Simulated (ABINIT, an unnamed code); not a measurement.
# A GW chain in ABINIT: GeS2 (P4_2/nmc)

Wanted: ground state, empty states, screening and self-energy for GeS2 (P4_2/nmc).

Method: LDA and many-body steps on it, plane waves, in ABINIT 10.8.3.

**1. The starting structure**

The structure is tetragonal, space group P4_2/nmc (No. 137). The conventional cell has a = 3.487 Å, b = 3.487 Å, c = 11.380 Å, α = 90.00°, β = 90.00°, γ = 90.00°. Nearest to Ge lie 4 S at 2.24 Å. Nearest to S lie 2 Ge at 2.24 Å. Farther neighbours and most contacts between anions are not listed.

As a file:

```cif
data_structure
_symmetry_space_group_name_H-M 'P4_2/nmc:1'
_symmetry_Int_Tables_number 137
_cell_length_a 3.4873
_cell_length_b 3.4873
_cell_length_c 11.3804
_cell_angle_alpha 90.000
_cell_angle_beta 90.000
_cell_angle_gamma 90.000
_cell_volume 138.40
loop_
_atom_site_label
_atom_site_type_symbol
_atom_site_symmetry_multiplicity
_atom_site_Wyckoff_symbol
_atom_site_fract_x
_atom_site_fract_y
_atom_site_fract_z
_atom_site_occupancy
Ge1 Ge 2 b 0.00000 0.00000 0.50000 1
S1 S 4 d 0.00000 0.50000 0.87654 1
```

The cell and positions are those that the Materials Project relaxed with its own functionals (PBE, PBE+U or r2SCAN), kept fixed.

**2. Ground state**

This step: ABINIT 10.8.3; DFT, LDA, plane waves, norm-conserving pseudopotentials.

The ground-state density comes first.

run.abi

```
acell 3*1.0 Angstrom
rprim 
  3.487349550000 0.000000000000 0.000000000000
  0.000000000000 3.487349550000 0.000000000000
  0.000000000000 0.000000000000 11.380426210000
ntypat 2
znucl 32 16
natom 6
typat 1 1 2 2 2 2
xred 
  0.000000000000 0.000000000000 0.500000000000
  0.500000000000 0.500000000000 -0.000000000000
  0.000000000000 0.500000000000 0.876543660000
  0.000000000000 0.500000000000 0.376543660000
  0.500000000000 0.000000000000 0.623456340000
  0.500000000000 0.000000000000 0.123456340000
pp_dirpath "pseudos"
pseudos "Ge.upf, S.upf"
ecut 56
ngkpt 6 6 2
nshiftk 1
shiftk 0 0 0
kptopt 1
chksymbreak 0
nband 41
occopt 1
tolvrs 1e-10
nstep 60
prtwf 0
optforces 0
optstress 0
indata_prefix "in"
outdata_prefix "out"
tmpdata_prefix "tmp"
```

Command:

```
> OMP_NUM_THREADS=1 mpirun -n 4 abinit run.abi > log
```

Numbers of over 12 decimals in the logs are rounded to 6 here.

The log of the run:

```text
.Version 10.8.3 of ABINIT. v10.8.2 released Aug 2026.

 Symmetries : space group P4_2/n m c (#137); Bravais tP (primitive tetrag.)
================================================================================
 Values of the parameters that define the memory need of the present run
     intxc =       0    ionmov =       0      iscf =       7    lmnmax =       6
     lnmax =       6     mgfft =     150  mpssoang =       3    mqgrid =    7245
     natom =       6  nloc_mem =       1    nspden =       1   nspinor =       1
    nsppol =       1      nsym =      16    n1xccc =    2501    ntypat =       2
    occopt =       1   xclevel =       1
-    mband =          41        mffmem =           1         mkmem =           5
       mpw =       18728          nfft =      345600          nkpt =          20
================================================================================
  Rough estimation (10% accuracy) of disk space for files :
================================================================================

--------------------------------------------------------------------------------
------------- Echo of variables that govern the present computation ------------
--------------------------------------------------------------------------------
 -outvars: echo values of preprocessed input variables --------
            acell      1.8897261259E+00  1.8897261259E+00  1.8897261259E+00 Bohr

      chksymbreak           0
             ecut      5.60000000E+01 Hartree
-          fftalg         312

              ixc       -1012
              kpt      0.00000000E+00  0.00000000E+00  0.00000000E+00
                       1.66666667E-01  0.00000000E+00  0.00000000E+00
                       3.33333333E-01  0.00000000E+00  0.00000000E+00
                       5.00000000E-01  0.00000000E+00  0.00000000E+00
                       1.66666667E-01  1.66666667E-01  0.00000000E+00
                       3.33333333E-01  1.66666667E-01  0.00000000E+00
                       5.00000000E-01  1.66666667E-01  0.00000000E+00
                       3.33333333E-01  3.33333333E-01  0.00000000E+00
                       5.00000000E-01  3.33333333E-01  0.00000000E+00
   [... 9 further rows ...]
                       5.00000000E-01  3.33333333E-01  5.00000000E-01
                       5.00000000E-01  5.00000000E-01  5.00000000E-01
         kptrlatt        6    0    0      0    6    0      0    0    2
          kptrlen      3.95408133E+01
P           mkmem           5
            natom           6
            nband          41
            ngfft          48      48     150
             nkpt          20
            nstep          60
             nsym          16
           ntypat           2
              occ      2.000000  2.000000  2.000000  2.000000  2.000000  2.000000
                       2.000000  2.000000  2.000000  2.000000  2.000000  2.000000
                       2.000000  2.000000  2.000000  2.000000  2.000000  2.000000
                       2.000000  2.000000  2.000000  2.000000  2.000000  2.000000
                       2.000000  2.000000  2.000000  2.000000  2.000000  2.000000
                       2.000000  2.000000  2.000000  2.000000  0.000000  0.000000
                       0.000000  0.000000  0.000000  0.000000  0.000000
        optforces           0
        optstress           0
            prtwf           0
            rprim      3.4873495500E+00  0.0000000000E+00  0.0000000000E+00
[...]
spgroup         137

           tolvrs      1.00000000E-10

             xred      0.0000000000E+00  0.0000000000E+00  5.0000000000E-01
[...]
znucl       32.00000   16.00000

================================================================================

 chkinp: Checking input parameters for consistency.

================================================================================
== DATASET  1 ==================================================================
-   mpi_nproc: 4, omp_nthreads: 1 (-1 if OMP is not activated)

--- !DatasetInfo
iteration_state: {dtset: 1, }
dimensions: {natom: 6, nkpt: 20, mband: 41, nsppol: 1, nspinor: 1, nspden: 1, mpw: 18728, }
cutoff_energies: {ecut:  56.0, pawecutdg:  -1.0, }
electrons: {nelect:   6.80000000E+01, charge:   0.00000000E+00, occopt:   1.00000000E+00, tsmear:   1.00000000E-02, }

 Real(R)+Recip(G) space primitive vectors, cartesian coordinates (Bohr,Bohr^-1):
 R(1)=  6.5901356  0.0000000  0.0000000  G(1)=  0.1517419  0.0000000  0.0000000
 R(2)=  0.0000000  6.5901356  0.0000000  G(2)=  0.0000000  0.1517419  0.0000000
 R(3)=  0.0000000  0.0000000 21.5058887  G(3)=  0.0000000  0.0000000  0.0464989
 Unit cell volume ucvol=  9.3399831E+02 bohr^3
 Angles (23,13,12)=  9.00000000E+01  9.00000000E+01  9.00000000E+01 degrees

 getcut: wavevector=  0.0000  0.0000  0.0000  ngfft=  48  48 150
         ecut(hartree)=     56.000   => boxcut(ratio)=   2.07050

--- Pseudopotential description ------------------------------------------------
- Ge Generated using ONCVPSP code by D. R. Hamann
- 32.00000  22.00000  201201                  znucl, zion, pspdat
12 -1012 2 -1 1524                            pspcod,pspxc,lmax,lloc,mmax
     nproj     2     2     2
  pspatm : epsatm=   22.63792625
         --- l  ekb(1:nproj) -->
[...]
pspatm: atomic psp has been read  and splines computed

- S Generated using ONCVPSP code by D. R. Hamann
- 16.00000   6.00000  180309                  znucl, zion, pspdat
12 -1012 2 -1 1132                            pspcod,pspxc,lmax,lloc,mmax
     nproj     2     2     2
  pspatm : epsatm=    8.64647033
         --- l  ekb(1:nproj) -->
[...]
pspatm: atomic psp has been read  and splines computed

   5.43059790E+03                                ecore*ucvol(ha*bohr**3)
--------------------------------------------------------------------------------

_setup2: Arith. and geom. avg. npw (full set) are   18697.514   18697.502

================================================================================

--- !BeginCycle
iteration_state: {dtset: 1, }
solver: {iscf: 7, nstep: 60, nline: 4, wfoptalg: 0, }
tolerances: {tolvrs: 1.00E-10, }

     iter   Etot(hartree)      deltaE(h)  residm     vres2
 ETOT  1  -595.37548213411    -5.954E+02 9.454E-01 9.966E+03
 ETOT  2  -601.17623511043    -5.801E+00 7.203E-02 1.960E+04
 ETOT  3  -602.98709800132    -1.811E+00 2.696E-02 1.948E+03
 ETOT  4  -603.09459592854    -1.075E-01 1.236E-02 1.029E+03
 ETOT  5  -603.18736234544    -9.277E-02 7.175E-03 9.188E+01
 ETOT  6  -603.19511517114    -7.753E-03 3.270E-03 1.510E+01
 ETOT  7  -603.19652726103    -1.412E-03 1.472E-03 1.914E-01
 ETOT  8  -603.19655003717    -2.278E-05 1.272E-03 2.411E-02
 ETOT  9  -603.19655220133    -2.164E-06 1.586E-03 5.937E-03
 ETOT 10  -603.19655305342    -8.521E-07 9.582E-04 1.076E-05
 ETOT 11  -603.19655305458    -1.160E-09 8.398E-04 6.411E-07
 ETOT 12  -603.19655305462    -3.774E-11 4.073E-04 1.911E-09
 ETOT 13  -603.19655305463    -1.660E-11 2.974E-04 5.923E-11

 At SCF step   13       vres2   =  5.92E-11 < tolvrs=  1.00E-10 =>converged.

--- !ResultsGS
iteration_state: {dtset: 1, }
comment   : Summary of ground state results
lattice_vectors:
- [  6.5901356,   0.0000000,   0.0000000, ]
- [  0.0000000,   6.5901356,   0.0000000, ]
- [  0.0000000,   0.0000000,  21.5058887, ]
lattice_lengths: [   6.59014,    6.59014,   21.50589, ]
lattice_angles: [ 90.000,  90.000,  90.000, ] # degrees, (23, 13, 12)
lattice_volume:   9.3399831E+02
convergence: {deltae: -1.660E-11, res2:  5.923E-11, residm:  2.974E-04, diffor:  0.000E+00, }
etotal    :  -6.03196553E+02
entropy   :   0.00000000E+00
fermie    :   1.19146834E-01
cartesian_stress_tensor: null
pressure_GPa: null
xred      :
- [  0.0000E+00,   0.0000E+00,   5.0000E-01, Ge]
- [  5.0000E-01,   5.0000E-01,   0.0000E+00, Ge]
- [  0.0000E+00,   5.0000E-01,   8.7654E-01,  S]
- [  0.0000E+00,   5.0000E-01,   3.7654E-01,  S]
- [  5.0000E-01,   0.0000E+00,   6.2346E-01,  S]
- [  5.0000E-01,   0.0000E+00,   1.2346E-01,  S]
cartesian_forces: null
force_length_stats: {min: null, max: null, mean: null, }

 Integrated electronic density in atomic spheres:
 ------------------------------------------------
 Atom  Sphere_radius  Integrated_density
[...]
================================================================================

 ----iterations are completed or convergence reached----

 Mean square residual over all n,k,spin=   76.527E-08; max=  29.742E-05
 reduced coordinates (array xred) for    6 atoms
[...]
0.500000000000      0.500000000000      0.000000000000
       0.000000000000      0.500000000000      0.876543660000
       0.000000000000      0.500000000000      0.376543660000
       0.500000000000      0.000000000000      0.623456340000
       0.500000000000      0.000000000000      0.123456340000
 rms dE/dt=  0.0000E+00; max dE/dt=  0.0000E+00; dE/dt below (all hartree)
    1       0.000000000000      0.000000000000      0.000000000000
    2       0.000000000000      0.000000000000      0.000000000000
    3       0.000000000000      0.000000000000      0.000000000000
    4       0.000000000000      0.000000000000      0.000000000000
    5       0.000000000000      0.000000000000      0.000000000000
    6       0.000000000000      0.000000000000      0.000000000000

 cartesian coordinates (angstrom) at end:
    1      0.000000     0.000000     5.690213
    2      1.743675     1.743675     0.000000
    3      0.000000     1.743675     9.975440
    4      0.000000     1.743675     4.285227
    5      1.743675     0.000000     7.095199
    6      1.743675     0.000000     1.404986
 length scales=  1.889726125908  1.889726125908  1.889726125908 bohr
              =  1.000000000000  1.000000000000  1.000000000000 angstroms
 prteigrs : about to open file out_EIG
 Fermi (or HOMO) energy (hartree) =   0.11915   Average Vxc (hartree)=  -0.35308
 Eigenvalues (hartree) for nkpt=  20  k points:
 kpt#   1, nband= 41, wtk=  0.01389, kpt=  0.0000  0.0000  0.0000 (reduced coord)
  -5.88454   -5.88454   -3.96081   -3.96081   -3.96014   -3.96014   -3.96014   -3.96014
  -0.80947   -0.80946   -0.80910   -0.80910   -0.80909   -0.80909   -0.80845   -0.80844
  -0.80649   -0.80648   -0.42787   -0.42289   -0.35287   -0.34084   -0.12375   -0.08891
  -0.00052   -0.00052    0.00404    0.00404    0.01161    0.07426    0.09800    0.09800
   0.10982    0.10982    0.15210    0.18092    0.18875    0.19090    0.32036    0.32058
   0.32058
 prteigrs : prtvol=0 or 1, do not print more k-points.

--- !EnergyTerms
iteration_state     : {dtset: 1, }
comment             : Components of total free energy in Hartree
kinetic             :  2.82936728194792E+02
hartree             :  3.09584406873012E+02
xc                  : -6.68549937464595E+01
Ewald energy        : -2.15843922421908E+02
psp_core            :  5.81435517040580E+00
local_psp           : -7.81269251421135E+02
non_local_psp       : -1.37563875703342E+02
total_energy        : -6.03196553054634E+02
total_energy_eV     : -1.64138143874140E+04
band_energy         : -9.03885044348284E+01

== END DATASET(S) ==============================================================
================================================================================

 -outvars: echo values of variables after computation  --------
           etotal     -6.0319655305E+02
            nband          41
             nkpt          20
          spgroup         137
 [... the other variables as echoed above ...]

 Calculation completed.
```

The job ended after 2.5 min (4 MPI ranks of Arm Neoverse V2, shared host; peak memory 0.79 GiB).

This step gave:

```
total energy               : -16413.8144 eV
gap                        : 0.8966 eV
k of the valence top       : 0.5, 0, 0
k of the conduction bottom : 0, 0, 0
least direct gap           : 1.150 eV
```

The gap is indirect, with the least direct gap 0.25 eV higher.

(Part 1 of 3 ends here.)

[Paths, hosts, dates, memory and timing lines, banners, echoed tables and standing remarks are left out of the program output.]

[Logs are printed without paths, hosts, clocks, repeated set-up lines and the standing remarks that a program may print on its own settings, such as how far it seeks lower states.]

[Runs of the session that timed out or met a known fault of the program may be left out.]

[Hosts, paths, dates, database ids (printed as entryN), source tags and the programs' standing remarks are cut or masked in the printed files.]

[G0W0 gaps are taken among the corrected bands and points alone; a level outside them can change the order at an edge.]

[Where the unnamed code stands beside ABINIT at settings called matched, ABINIT's density can come from a denser mesh and the files from another edition; pairs whose starting gaps differed by over 0.03 eV were left out, so agreement reads better than it is.]
